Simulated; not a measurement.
# Polarisability and absorbance of two-dimensional AsN (model structure), part 2 of 2

Aim: how much light one layer of AsN (model structure) absorbs, and at which energies. The structure is a model built here, which may or may not match a known phase.

DFT, PBE, plane-wave PAW, default files, scalar-relativistic, independent-particle optical response without local fields.

So far: Starting point; Relaxation.

## 3. Ground state and bands

First the ground state: is it a metal or has it a gap?

This step: DFT, PBE, plane-wave PAW, default files, scalar-relativistic, ground state.

Contents of input.yaml:

```yaml
crystal:
  lattice:
    - [2.9658337853, -2.7e-09, 0.0]
    - [1.482916895, 2.5684874001, 0.0]
    - [0.0, 0.0, 25.8792834006]
  atoms:
    - { symbol: As, position: [0.6666666667, 0.6666666667, 0.3509363105] }
    - { symbol: "N", position: [0.0, 0.0, 0.3142146886] }
  periodic: [true, true, false]
kpoints:
  mp_grid: { grid: [10, 10, 1] }
  band_path:
    path:
      - [0.0, 0.0, 0.0]
      - [0.0, -0.5, 0.0]
      - [0.33333333, -0.33333333, 0.0]
      - [0.0, 0.0, 0.0]
    npoints: 20
scf:
  occupations: { method: fermi_dirac, width: 0.05 }
  n_extra_bands: 6
hamiltonian:
  xc: pbe
  pseudopotentials: { kind: paw }
output:
  forces: true
  stress: true
  populations: true
  write_bands: true
```

On the command line:

```sh
$ dft run input.yaml --threads 4 --pin off --max-ram 8192MiB --backend cpu --events-out ev --progress --plain --runs-dir out
```

Numbers of over 12 decimals in the logs are rounded to 6 here.

What it wrote:

```text
[...]
Crystal: 2 atoms, lattice volume = 197.141 Å³
Basis set: ecut = 420 eV, 3783 PW (Γ), exchange–correlation on 40×40×360 points (8 copies of the dense FFT grid, shifted against one another)
Bands: 16, of which v1, the nominal top of the filled ones, is band 10 counted from 1 (9 counted from 0)
Symmetry: 6 space group operations
[...]
k-points: 14 of 100 (time reversal used)
[...]
SCF iter   1: F=—  HF=-5238.860134 eV  |F-HF|=—  |Δ(HF+E_count)|=         —  Δρ=2.36e-3  dr2=1.21e-2  ethr=1.77e-3  ⟨swp⟩=10.6  Hψ=1791  notcnv=0  defer=3
[...]
SCF iter   7: F=-5238.859898 eV  HF=-5238.859898 eV  |F-HF|=7.07e-9  |Δ(HF+E_count)|=   1.12e-6  Δρ=2.64e-6  dr2=9.32e-9  ethr=5.00e-10  ⟨swp⟩=19.7  Hψ=1674  notcnv=0
SCF 1 converged in 7 iterations: F = -5238.859898 eV  dr2 = 9.32e-9
[...]
NSCF: frozen V_eff on 61 k-points
SCF converged after 7 iterations
Free energy (F): -5238.859898 eV
[...]
Internal energy: -5238.859898 eV  (E = F + TS)
E sigma→0 (E₀):  -5238.859898 eV
Fermi energy:    -5.613002 eV
[...]
--- Forces (eV/Å), atoms counted from 1 ---
  atom   1  As     0.00000000    -0.00000000    -0.00022031
  atom   2  N     -0.00000000    -0.00000000     0.00022620
  max |Σ_I F_I| component: 5.89e-6 eV/Å
--- 2D stress c σ (N/m, compression-positive) ---
       -0.007844      -0.000000      -0.000000
       -0.000000      -0.007844       0.000000
        0.000000       0.000000       0.000000
  P = ½ c Tr σ = -0.0078 N/m
--- Band table (eV; the first three rows and the last of 14) ---
  k-point 0: bands = [... 6 lower, -14.2913, -8.1608, -8.1608, -7.0276, -4.0286, -1.2284 (-1.2375°), -0.2523, -0.2094, ... 2 higher]
  k-point 1: bands = [... 6 lower, -14.2087, -9.1643, -8.3875, -6.8838, -3.3436, -1.0538 (-1.0586°), -0.8240 (-0.8323°), -0.0193, ... 2 higher]
  k-point 2: bands = [... 6 lower, -14.1623, -10.7514, -8.9141, -6.7005, -3.0666, -1.4841 (-1.4841°), -0.1852 (-0.2023°), 0.3210, ... 2 higher]
  k-point 13: bands = [... 6 lower, -16.8138, -12.9652, -9.2251, -7.7818, -3.7896, -1.3304, 0.9155, 3.9779 (3.9778°), ... 2 higher]
  ° read free of the cell's end (the report's vacuum.weakly_bound_levels)
--- Löwdin populations: 2 sites ---
  site symbol       q [e]
     0     As     14.2426
     1      N      5.6309
  spilling = 0.006328 (of n_electrons = 20.000000)
```

The job ended after 2.5 s (4 threads of Intel Xeon Platinum 8488C (Sapphire Rapids), shared host; peak memory 0.58 GiB; 8.9 s of CPU time).

Numbers from this step:

* free energy: -5238.8599 eV
* Fermi energy: -5.613 eV
* gap by band count: 1.996 eV
* electrons: 20
* symmetry operations: 6
* gap on the k-mesh: 1.996 eV
* gap on the path: 1.986 eV
* least direct gap on the path: 2.598 eV

There is a gap, 1.99 eV on the path, so no carriers' term is needed.

The electronic bands at the labelled points (eV, zero at the Fermi level; v1 is the highest filled band, c1 the lowest empty one):

| point | v4 | v3 | v2 | v1 | c1 | c2 | c3 | c4 |
| --- | --- | --- | --- | --- | --- | --- | --- | --- |
| Γ | -8.68 | -2.55 | -2.55 | -1.42 | 1.58 | 4.38 | 5.36 | 5.40 |
| halfway | -8.78 | -5.62 | -3.59 | -1.05 | 2.06 | 4.38 | 5.91 | 6.05 |
| M | -11.48 | -4.67 | -4.39 | -2.27 | 0.96 | 4.67 | 6.11 | 8.27 |
| halfway | -11.34 | -6.32 | -3.94 | -2.20 | 1.77 | 4.84 | 5.60 | 8.85 |
| K | -11.28 | -7.54 | -3.38 | -2.33 | 1.73 | 4.26 | 6.67 | 10.42 |
| halfway | -9.03 | -5.50 | -4.64 | -1.04 | 2.82 | 4.52 | 5.05 | 6.39 |
| Γ | -8.68 | -2.55 | -2.55 | -1.42 | 1.58 | 4.38 | 5.36 | 5.40 |

The electronic bands as a text plot (rows in eV, shown from -9.0 to 6.2 only):

```
    5.9 |+   ++++++++++++++++++++  ++        ++++     ++++++++  +
    5.3 |++++  +++               ++              +++++++++  +++++
    4.6 |++++++    ++++++++++++++  ++++      +++++++++    +++++++
    4.0 |      ++++                    ++++++         ++++++
    3.4 |                                              ++
    2.7 |     ++++                               ++++++  ++++
    2.1 |  +++    +++               ++++   ++++++            ++
    1.5 |++          +++        ++++    +++                    ++
    0.8 |               ++++++++
    0.2 |
   -0.5 |
   -1.1 | **************                         ***************
   -1.7 |*              ***                 *****               *
   -2.4 |***               *****************                  ***
   -3.0 |  *******                                        *****
   -3.6 |    *    ****              *********          ***  **
   -4.3 |     **      **************         ***      *   **
   -4.9 |       **       *******                ******  **
   -5.5 |         *******       **                ******
   -6.2 |                         **            **
   -6.8 |                           **       ***
   -7.4 |                             *******
   -8.1 |
   -8.7 |************                                 ***********
         Γ                   M           K                      Γ
```

## 4. Spectrum

With the density converged, the vertical transitions are summed over the zone.

This step: DFT, PBE, plane-wave PAW, default files, scalar-relativistic, independent-particle optical response without local fields.

input.yaml, the sections that differ from step 3:

```yaml
kpoints:
  mp_grid: { grid: [10, 10, 1] }
scf:
  occupations: { method: fixed }
output:
  optics:
    e_range: [0, 15]
    de: 0.05
    sigma: 0.05
    nscf_kmesh: { grid: [18, 18, 1] }
    bands: { spectra_wanted_up_to: 15 }
# crystal, hamiltonian: as in step 3
```

What it wrote:

```text
[...]
Crystal: 2 atoms, lattice volume = 197.141 Å³
Basis set: ecut = 420 eV, 3783 PW (Γ)
Bands: 14, of which v1, the nominal top of the filled ones, is band 10 counted from 1 (9 counted from 0)
Symmetry: 6 space group operations
[...]
k-points: 14 of 100 (time reversal used)
[...]
SCF iter   1: F=—  HF=-5238.859850 eV  |F-HF|=—  |Δ(HF+E_count)|=         —  Δρ=2.30e-3  dr2=1.19e-2  ethr=1.77e-3  ⟨swp⟩=6.8  Hψ=1101  notcnv=0  defer=27
[...]
SCF iter  10: F=-5238.859913 eV  HF=-5238.859913 eV  |F-HF|=1.46e-11  |Δ(HF+E_count)|=  9.37e-11  Δρ=5.64e-8  dr2=5.49e-12  ethr=1.00e-12  ⟨swp⟩=14.4  Hψ=1314  notcnv=0
SCF 1 converged in 10 iterations: F = -5238.859913 eV  dr2 = 5.49e-12
[...]
output.optics: what the bands over the 39 summed would add to eps1, eps2 and the energy-loss function is held between a lower and an upper bound (7 Lanczos steps). eps1, eps2 and their loss function (loss_summed_bands) are given on every row as the summed bands alone make them. Along an axis, on a row where the two bounds hold the loss function to about 1 % of the greater of itself and 0.5 % of |1/eps|, its cell (loss_completed) is given, with the completed eps1 and eps2 that it is formed of (a cell that is left empty reads nan in the table and null in the record). The two bounds hold it so along every axis on all 301 rows up to 15.000 eV. [rest of the remark cut]
SCF converged after 10 iterations
Free energy (F): -5238.859913 eV
[...]
Internal energy: -5238.859913 eV  (E = F + TS)
E sigma→0 (E₀):  -5238.859913 eV
Fermi energy:    -6.646633 eV
[...]
--- Band table (eV; the first three rows and the last of 14) ---
  k-point 0: bands = [... 6 lower, -14.2911, -8.1607, -8.1607, -7.0275, -4.0285, -1.2282 (-1.2381°), -0.2907, -0.2093]
  k-point 1: bands = [... 6 lower, -14.2085, -9.1642, -8.3874, -6.8837, -3.3434, -1.0532 (-1.0583°), -0.8250, -0.0545]
  k-point 2: bands = [... 6 lower, -14.1622, -10.7513, -8.9140, -6.7004, -3.0665, -1.4834 (-1.4834°), -0.1871, 0.3211]
  k-point 13: bands = [... 6 lower, -16.8137, -12.9650, -9.2250, -7.7817, -3.7894, -1.3303, 0.9156, 3.9793]
  ° read free of the cell's end (the report's vacuum.weakly_bound_levels)
```

Run time: 13 s. Hardware: 4 threads; peak memory 1 GiB; 49 s of CPU time.

This step gave:

```
static polarisability along x                         : 2.736 Å
onset (0.5 % absorbance, or the direct gap if higher) : 2.595 eV
strongest absorbance peak                             : 5.367 eV
peak absorbance                                       : 28.67 %
least direct gap on the mesh                          : 2.595 eV
bands summed                                          : 39
spectra valid up to                                   : 19.84 eV
program's estimate of the k-sum error in Im epsilon   : 0.07 %
electrons in the f-sum                                : 8.313
```

The absorbance of the free sheet, E ∥ x or y has structure finer than the step of the table below, so its rows give means over 0.5 eV, whole bins alone (the curve runs from 0 to 15 eV). Peaks (eV: height): 4.00: 13.4, 5.35: 27.9, 5.85: 24.7, 7.30: 13.6, 9.05: 14.4.

Absorbance of the free sheet, E ∥ x or y against photon energy; means over each step:

```
photon energy (eV)  absorbance of the free sheet, E ∥ x or y (%)
               2.0                                             0
               2.5                                          1.34
               3.0                                          4.33
               3.5                                          6.54
               4.0                                          8.47
               4.5                                          2.46
               5.0                                          3.55
               5.5                                          20.7
               6.0                                          20.2
               6.5                                          14.5
               7.0                                          10.9
               7.5                                          9.18
               8.0                                          7.33
               8.5                                          6.54
               9.0                                          8.58
               9.5                                          5.58
              10.0                                          4.76
              10.5                                          4.67
              11.0                                          4.49
              11.5                                          3.66
              12.0                                          3.99
              12.5                                          3.06
              13.0                                          2.49
              13.5                                          2.45
              14.0                                          3.05
              14.5                                          3.39
```

The Im polarisability per area, E ∥ x or y has structure finer than the step of the table below, so its rows give means over 0.5 eV, whole bins alone (the curve runs from 0 to 15 eV). Peaks (eV: height): 4.00: 6.09, 5.35: 12.0, 5.85: 9.04, 9.05: 2.95.

Table of Im polarisability per area, E ∥ x or y by photon energy; means over each step:

| photon energy (eV) | Im polarisability per area, E ∥ x or y (Å) |
| --- | --- |
| 2.0 | 0 |
| 2.5 | 0.819 |
| 3.0 | 2.38 |
| 3.5 | 3.14 |
| 4.0 | 3.79 |
| 4.5 | 0.883 |
| 5.0 | 1.16 |
| 5.5 | 7.78 |
| 6.0 | 6.83 |
| 6.5 | 4.15 |
| 7.0 | 2.76 |
| 7.5 | 2.15 |
| 8.0 | 1.56 |
| 8.5 | 1.30 |
| 9.0 | 1.66 |
| 9.5 | 0.982 |
| 10.0 | 0.786 |
| 10.5 | 0.735 |
| 11.0 | 0.674 |
| 11.5 | 0.520 |
| 12.0 | 0.546 |
| 12.5 | 0.397 |
| 13.0 | 0.309 |
| 13.5 | 0.292 |
| 14.0 | 0.353 |
| 14.5 | 0.380 |

Re polarisability per area, E ∥ x or y against photon energy:

```csv
photon energy (eV),"Re polarisability per area, E ∥ x or y (Å)"
0.0,2.74
0.5,2.77
1.0,2.88
1.5,3.09
2.0,3.52
2.5,5.07
3.0,3.83
3.5,4.12
4.0,1.09
4.5,2.10
5.0,4.70
5.5,1.94
6.0,-1.77
6.5,-1.91
7.0,-2.21
7.5,-1.97
8.0,-1.10
8.5,-1.37
9.0,-0.159
9.5,-1.38
10.0,-0.991
10.5,-0.981
11.0,-0.952
11.5,-0.853
12.0,-0.823
12.5,-0.688
13.0,-0.616
13.5,-0.521
14.0,-0.454
14.5,-0.527
15.0,-0.472
```

## 5. Static response with local fields

A static field by perturbation theory: the induced potential is included, and the Born charges come with it.

This step: DFT, PBE, plane-wave PAW, default files, scalar-relativistic, static field response by perturbation theory with local fields.

Edit input.yaml of step 4 so:

```diff
@@ -16,8 +16,2 @@
   pseudopotentials: { kind: paw }
-output:
-  optics:
-    e_range: [0, 15]
-    de: 0.05
-    sigma: 0.05
-    nscf_kmesh: { grid: [18, 18, 1] }
-    bands: { spectra_wanted_up_to: 15 }
+dielectric: {}
```

What it wrote:

```text
[...]
Crystal: 2 atoms, lattice volume = 197.141 Å³
Basis set: ecut = 420 eV, 3783 PW (Γ), exchange–correlation on 40×40×360 points (8 copies of the dense FFT grid, shifted against one another)
Bands: 14, of which v1, the nominal top of the filled ones, is band 10 counted from 1 (9 counted from 0)
Symmetry: 6 space group operations
k-points: 31 of 100 (irreducible under 2 space group operations, time reversal used)
[...]
SCF iter   1: F=—  HF=-5238.859671 eV  |F-HF|=—  |Δ(HF+E_count)|=         —  Δρ=2.29e-3  dr2=1.18e-2  ethr=1.77e-3  ⟨swp⟩=7.0  Hψ=2465  notcnv=0  defer=60
[...]
SCF iter  10: F=-5238.859898 eV  HF=-5238.859898 eV  |F-HF|=9.09e-12  |Δ(HF+E_count)|=  2.73e-11  Δρ=4.65e-8  dr2=4.61e-12  ethr=1.00e-12  ⟨swp⟩=3.5  Hψ=1180  notcnv=0
SCF 1 converged in 10 iterations: F = -5238.859898 eV  dr2 = 4.61e-12
[...]
DFPT response loops at Γ: preconditioner auto → none (the input reference at scf.mixing.eps_inf says where Resta's filter doesn't serve); β = 0.50; Broyden in place of MSR1
── the response to a field inside a basis, on 10×10×1 k-points: an SCF that follows is theirs, and a resumed run solves both again ──
Bands: 11, of which v1, the nominal top of the filled ones, is band 10 counted from 1 (9 counted from 0)
k-points: 30 of 100 (irreducible under 2 space group operations, time reversal used)
[...]
Eigensolver: Dense (30 Hₖ)
SCF iter   1: F=—  HF=-5238.860112 eV  |F-HF|=—  |Δ(HF+E_count)|=         —  Δρ=8.45e-5  dr2=2.86e-6  ethr=1.00e-1
[...]
SCF iter   5: F=-5238.860115 eV  HF=-5238.860115 eV  |F-HF|=2.25e-9  |Δ(HF+E_count)|=   4.28e-8  Δρ=2.10e-6  dr2=2.58e-9  ethr=7.01e-10
SCF 1 converged in 5 iterations: F = -5238.860115 eV  dr2 = 2.58e-9
[...]
SCF converged after 10 iterations
Free energy (F): -5238.859898 eV
[...]
Internal energy: -5238.859898 eV  (E = F + TS)
E sigma→0 (E₀):  -5238.859898 eV
Fermi energy:    -6.646710 eV
[...]
--- Band table (eV; the first three rows and the last of 31) ---
  k-point 0: bands = [... 6 lower, -14.2912, -8.1607, -8.1607, -7.0275, -4.0286, -1.2279 (-1.2370°), -0.2520, -0.2094]
  k-point 1: bands = [... 6 lower, -14.2086, -9.1642, -8.3875, -6.8838, -3.3436, -1.0535 (-1.0582°), -0.8238, -0.0193]
  k-point 2: bands = [... 6 lower, -14.1622, -10.7514, -8.9140, -6.7005, -3.0666, -1.4840 (-1.4840°), -0.1847, 0.3210]
  k-point 30: bands = [... 6 lower, -16.3442, -12.0149, -10.0354, -7.2957, -3.5318, -1.0828, 0.1978, 2.5928]
  ° read free of the cell's end (the report's vacuum.weakly_bound_levels)
--- Dielectric response (ions clamped): 3 representative field directions + reference, inside a basis on a mesh of 100 k-points (Σ response iterations 18) ---
  ε∞ (high-frequency dielectric tensor):
        2.243630    -0.000000    -0.000000
       -0.000000     2.243630     0.000000
       -0.000000     0.000000     1.120645
  α∞ (the layer's polarisability for a field applied outside it; Å, Gaussian; ε∞ is over the cell's 25.879 Å):
        2.561142    -0.000000    -0.000000
       -0.000000     2.561142     0.000000
       -0.000000     0.000000     0.248458
  Born effective charges Z* (e; rows j = field, columns β = displacement):
    site 0:
         2.57797   -0.00000   -0.00000
        -0.00000    2.57797    0.00000
        -0.00000    0.00000    0.17968
    site 1:
        -2.57797    0.00000    0.00000
         0.00000   -2.57797   -0.00000
         0.00000   -0.00000   -0.17968
  Z* charge neutrality: 3.373e-3 e pre-enforcement
  solved inside a basis spanned on kpoints, on 10×10×1 k-points, its susceptibility summed on 14×14×1: ε∞ is read to err by 5.1e-3, Z* by 1.9e-2 e (field_mesh: kpoints solves on kpoints); Z* is corrected for what the basis lacks
```

Wall time 14 s (4 threads); peak memory 0.89 GiB.

Read-outs, printed or worked out from the files:

```
static polarisability along x : 2.561 Å
```

Polarisability per area with local fields (Å):

```
2.56 0.00 0.00
0.00 2.56 0.00
0.00 0.00 0.25
```

Diagonal elements. Born, by row:

```csv
atom,Z*xx (e),Z*yy (e),Z*zz (e)
As1,2.578,2.578,0.18
N2,-2.578,-2.578,-0.18
```

The principal values of the polarisability per area with local fields are 0.25, 2.56 and 2.56 Å.

## 6. Summary of results

```yaml
gap_on_the_path: 1.99 eV
least_direct_gap_on_the_path: 2.60 eV
static_polarisability_along_x: 2.74 Å
onset_0p5_absorbance_or_the_direct_gap_if_higher: 2.59 eV
strongest_absorbance_peak: 5.37 eV
peak_absorbance: 28.7 %
static_polarisability_along_x_static_response_with_local_fields: 2.56 Å
```

What this shows: At this level (PBE, independent particles) the AsN sheet has a static in-plane polarisability of 2.74 Å (2.56 Å with local fields) and absorbs 0.0 % of green light at normal incidence. The gap is indirect (1.99 eV), so absorption without phonons can begin only at the direct gap of 2.60 eV. Lines 0.05 eV wide carry a tail of absorption under the direct gap, past the threshold already at 2.55 eV. In the base run the highest peak of the absorbance is 28.7 % of normally incident light, at 5.37 eV (E ∥ x, up to 15 eV). With local fields and the functional's kernel the static response is 2.56 against 2.74 for independent particles (-6 %). In the base spectrum excitons and phonon-assisted transitions are missing, and so are local fields; PBE gaps are as a rule too small, which pulls the onset down and the polarisability up. In the base run ε includes the program's bounded estimate of what the bands above those summed add. In the base run the cell is 25.9 Å high, and the in-plane polarisability is (ε − 1) times that height over 4π; a run in another cell uses its own height.

[Logs are printed without paths, hosts, clocks, repeated set-up lines and the standing remarks that a program may print on its own settings, such as how far it seeks lower states.]

[Hosts, paths, dates, database ids (printed as entryN), source tags and the programs' standing remarks are cut or masked in the printed files.]
